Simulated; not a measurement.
## EuH3Pd: parallel and opposed starts

Does EuH3Pd prefer parallel or opposed moments?

Calculated with an electronic-structure code; PBE with U = 6 eV on Eu f; plane-wave spin-polarised DFT, collinear, default PAW files, self-consistent single point.

Most raw output is cut from this account.

## (1) The starting structure

The structure is cubic, space group Pm-3m (No. 221). The conventional cell has a = 3.800 Å, b = 3.800 Å, c = 3.800 Å, α = 90.00°, β = 90.00°, γ = 90.00°. Nearest to Eu lie 12 H at 2.69 Å. Nearest to H lie 2 Pd at 1.90 Å and 4 Eu at 2.69 Å and 8 H at 2.69 Å. Nearest to Pd lie 6 H at 1.90 Å. Farther neighbours are not listed.

## (2) Start 1: ferro +

The density is converged from the given moments; the state reached depends on that start.

All moments start parallel, the simplest order.

input.yaml reads:

```yaml
crystal:
  lattice:
    - [3.8001, 0.0, 0.0]
    - [0.0, 3.8001, 0.0]
    - [0.0, 0.0, 3.8001]
  atoms:
    - { symbol: Eu, position: [0.5, 0.5, 0.5], spin: 7.0 }
    - { symbol: H, position: [0.5, 0.0, 0.0] }
    - { symbol: H, position: [0.0, 0.5, 0.0] }
    - { symbol: H, position: [0.0, 0.0, 0.5] }
    - { symbol: Pd, position: [0.0, 0.0, 0.0] }
magnetization:
  spin_polarized: true
kpoints:
  mp_grid: { grid: [10, 10, 10] }
hamiltonian:
  xc: pbe
  hubbard:
    sites: [{ species: Eu, l: f, u_eff: 6.0 }]
    projectors: ortho-atomic
scf:
  occupations: { method: fermi_dirac, width: 0.15 }
  lower_state_search: "off"
checkpoint:
  write: ground.run
  compress: false
  write_wavefunctions: false
  write_every: 100000
```

The run is started by

```console
$ dft run input.yaml --threads 4 --pin off --max-ram 8192MiB --backend cpu --events-out ev --progress --plain --runs-dir out
```

Wall time 3.6 s (4 threads of Arm Neoverse V2, shared host); peak memory 0.46 GiB; 13 s of CPU time.

Site moment by atom:

| atom | site moment (μB) |
| --- | --- |
| Eu1 | 6.81 |
| H2 | -0.01 |
| H3 | -0.01 |
| H4 | -0.01 |
| Pd5 | 0.00 |

The run ends ferromagnetic, with moments up to 6.81 μB.

## (3) Run 2 (antiferro q=(1/2,1/2,1/2) +−)

Wavevectors q are in fractions of the reciprocal vectors of the first cell as typed.

Opposed moments come next; the k mesh has the same density, so that energies compare.

This order needs a doubled cell of 10 atoms.

input.yaml, the sections that differ from step 2:

```yaml
crystal:
  lattice:
    - [7.6002, 0.0, 0.0]
    - [3.8001, 3.8001, 0.0]
    - [3.8001, 0.0, 3.8001]
  atoms:
    - { symbol: Eu, position: [0.75, 0.5, 0.5], spin: 7.0 }
    - { symbol: Eu, position: [0.25, 0.5, 0.5], spin: -7.0 }
    - { symbol: H, position: [0.25, 0.0, 0.0] }
    - { symbol: H, position: [0.75, 0.0, 0.0] }
    - { symbol: H, position: [0.75, 0.5, 0.0] }
    - { symbol: H, position: [0.25, 0.5, 0.0] }
    - { symbol: H, position: [0.75, 0.0, 0.5] }
    - { symbol: H, position: [0.25, 0.0, 0.5] }
    - { symbol: Pd, position: [0.0, 0.0, 0.0] }
    - { symbol: Pd, position: [0.5, 0.0, 0.0] }
kpoints:
  mp_grid: { grid: [5, 10, 10] }
# magnetization, hamiltonian, scf, checkpoint: as in step 2
```

Wall time 5.4 s (4 threads); peak memory 0.67 GiB; 20 s of CPU time.

Site moment by atom:

| atom | site moment (μB) |
| --- | --- |
| Eu1 | 6.80 |
| Eu2 | -6.80 |
| H3 | 0.00 |
| H4 | 0.00 |
| H5 | 0.00 |
| H6 | 0.00 |
| H7 | 0.00 |
| H8 | 0.00 |
| Pd9 | 0.00 |
| Pd10 | 0.00 |

The run ends antiferromagnetic, with moments up to 6.80 μB, 2.27 meV an atom above the first run in free energy.

## (4) Run 3 (antiferro q=(0,1/2,1/2) +−)

A self-consistent run from these starting moments shows which magnetic state they lead to.

The cell is doubled to 10 atoms to hold this order.

This run holds the same structure in another cell (a 7.600 → 3.800 Å, b 5.374 → 7.600 Å, α 60.0 → 45.0°, β 45.0 → 90.0°, γ 45.0 → 90.0°).

input.yaml, the sections that differ from step 3:

```yaml
crystal:
  lattice:
    - [3.8001, 0.0, 0.0]
    - [0.0, 7.6002, 0.0]
    - [0.0, 3.8001, 3.8001]
  atoms:
    - { symbol: Eu, position: [0.5, 0.0, 0.5], spin: 7.0 }
    - { symbol: Eu, position: [0.5, 0.5, 0.5], spin: -7.0 }
    - { symbol: H, position: [0.5, 0.0, 0.0] }
    - { symbol: H, position: [0.5, 0.5, 0.0] }
    - { symbol: H, position: [0.0, 0.25, 0.0] }
    - { symbol: H, position: [0.0, 0.75, 0.0] }
    - { symbol: H, position: [0.0, 0.75, 0.5] }
    - { symbol: H, position: [0.0, 0.25, 0.5] }
    - { symbol: Pd, position: [0.0, 0.0, 0.0] }
    - { symbol: Pd, position: [0.0, 0.5, 0.0] }
kpoints:
  mp_grid: { grid: [10, 5, 10] }
# magnetization, hamiltonian, scf, checkpoint: as in step 3
```

It took 15 s on 4 threads; peak memory 0.98 GiB.

Site moment by atom:

| atom | site moment (μB) |
| --- | --- |
| Eu1 | 6.80 |
| Eu2 | -6.80 |
| H3 | 0.00 |
| H4 | 0.00 |
| H5 | 0.00 |
| H6 | 0.00 |
| H7 | 0.00 |
| H8 | 0.00 |
| Pd9 | 0.00 |
| Pd10 | 0.00 |

The run ends antiferromagnetic, with moments up to 6.80 μB, 1.45 meV an atom above the first run in free energy.

## (5) Order 4, typed as antiferro q=(0,0,1/2) +−

This order needs a doubled cell of 10 atoms.

This run holds the same structure in another cell (b 7.600 → 3.800 Å, c 5.374 → 7.600 Å, α 45.0 → 90.0°).

input.yaml, the sections that differ from step 4:

```yaml
crystal:
  lattice:
    - [3.8001, 0.0, 0.0]
    - [0.0, 3.8001, 0.0]
    - [0.0, 0.0, 7.6002]
  atoms:
    - { symbol: Eu, position: [0.5, 0.5, 0.25], spin: 7.0 }
    - { symbol: Eu, position: [0.5, 0.5, 0.75], spin: -7.0 }
    - { symbol: H, position: [0.5, 0.0, 0.0] }
    - { symbol: H, position: [0.5, 0.0, 0.5] }
    - { symbol: H, position: [0.0, 0.5, 0.0] }
    - { symbol: H, position: [0.0, 0.5, 0.5] }
    - { symbol: H, position: [0.0, 0.0, 0.25] }
    - { symbol: H, position: [0.0, 0.0, 0.75] }
    - { symbol: Pd, position: [0.0, 0.0, 0.0] }
    - { symbol: Pd, position: [0.0, 0.0, 0.5] }
kpoints:
  mp_grid: { grid: [10, 10, 5] }
# magnetization, hamiltonian, scf, checkpoint: as in step 4
```

Elapsed: 14 s, on 4 threads; peak memory 0.9 GiB.

The run ends antiferromagnetic, with moments up to 6.80 μB, 1.22 meV an atom above the first run in free energy.

## (6) Ranking

Lowest of the starts tried; no proof of the ground state. Ranking, by row:

| typed order | final state | order kept | energy over the lowest (meV an atom) | energy (meV a magnetic atom) | largest moment (μB) | net moment (μB a cell) | atoms |
| --- | --- | --- | --- | --- | --- | --- | --- |
| ferro + | ferromagnetic | yes | 0 | 0 | 6.808 | 7.075 | 5 |
| antiferro q=(0,0,1/2) +- | antiferromagnetic | yes | 1.225 | 6.125 | 6.803 | 0 | 10 |
| antiferro q=(0,1/2,1/2) +- | antiferromagnetic | yes | 1.449 | 7.243 | 6.802 | 0 | 10 |
| antiferro q=(1/2,1/2,1/2) +- | antiferromagnetic | yes | 2.265 | 11.33 | 6.799 | 0 | 10 |

## (7) Against a Heisenberg model

Couplings from a run on the lowest state (constrained moments), the nearest shells, then any above a tenth of the largest J:

| pair | distance (Å) | mean J (meV) | range within the shell (meV) |
| --- | --- | --- | --- |
| Eu–Eu | 3.80 | 0.819 | 0 |
| Eu–Eu | 5.37 | 0.0506 | 0 |
| Eu–Eu | 6.58 | 0.109 | 0 |
| Eu–Eu | 7.60 | 2.1e-4 | 0 |
| Eu–Eu | 8.50 | 0.00259 | 0 |
| Eu–Eu | 9.31 | 0.00639 | 0 |

With E = −Σ J e·e over ordered pairs, summed pair by pair out to 10.75 Å, the orders cost (meV a magnetic atom):

| typed order | self-consistent | from the couplings |
| --- | --- | --- |
| ferro + | 0.0 | 0.0 |
| antiferro q=(0,0,1/2) +- | 6.1 | 6.1 |
| antiferro q=(0,1/2,1/2) +- | 7.2 | 7.6 |
| antiferro q=(1/2,1/2,1/2) +- | 11.3 | 11.7 |

## (8) Outcome

* lowest state found: ferromagnetic (typed ferro +)
* largest site moment in that state: 6.81 μB
* net moment a cell in that state: 7.08 μB
* next state: antiferromagnetic, 6.12 meV a magnetic atom higher

**Reading.** Of the runs that finished, the ferromagnetic state from the start «ferro +» lies lowest, with moments up to 6.81 μB, 6.1 meV a magnetic atom below the next, an antiferromagnetic state. The moments on Eu change by no more than 1 % between the orders, so they keep their size. The couplings rank the orders as the self-consistent runs do; the largest miss is 0.407 meV, on an order at 7.24 meV.

Caveats: Only free energies at a smearing of 0.15 eV are compared; with states at the Fermi level the differences shift at zero width. Only 4 distinct end states were reached, which is no proof of the ground state: further patterns and wavevectors are not in the ranking. The cell is a database entry; whether it is the phase that this substance takes at low temperature was not checked, so the results belong to this structure alone. The program's own search for lower states was off in the run that this rests on. The 4f shell is half filled, so it carries no orbital moment to first order.

[Logs and program files are shortened in this print: banners, set-up blocks, solver, clock and traceback lines can be left out without a mark of their own.]

[Logs are printed without paths, hosts, clocks, repeated set-up lines and the standing remarks that a program may print on its own settings, such as how far it seeks lower states.]

[Hosts, paths, dates, database ids (printed as entryN), source tags and the programs' standing remarks are cut or masked in the printed files.]

[Where a cell is said to come from a database of computed structures, the database is the Materials Project.]
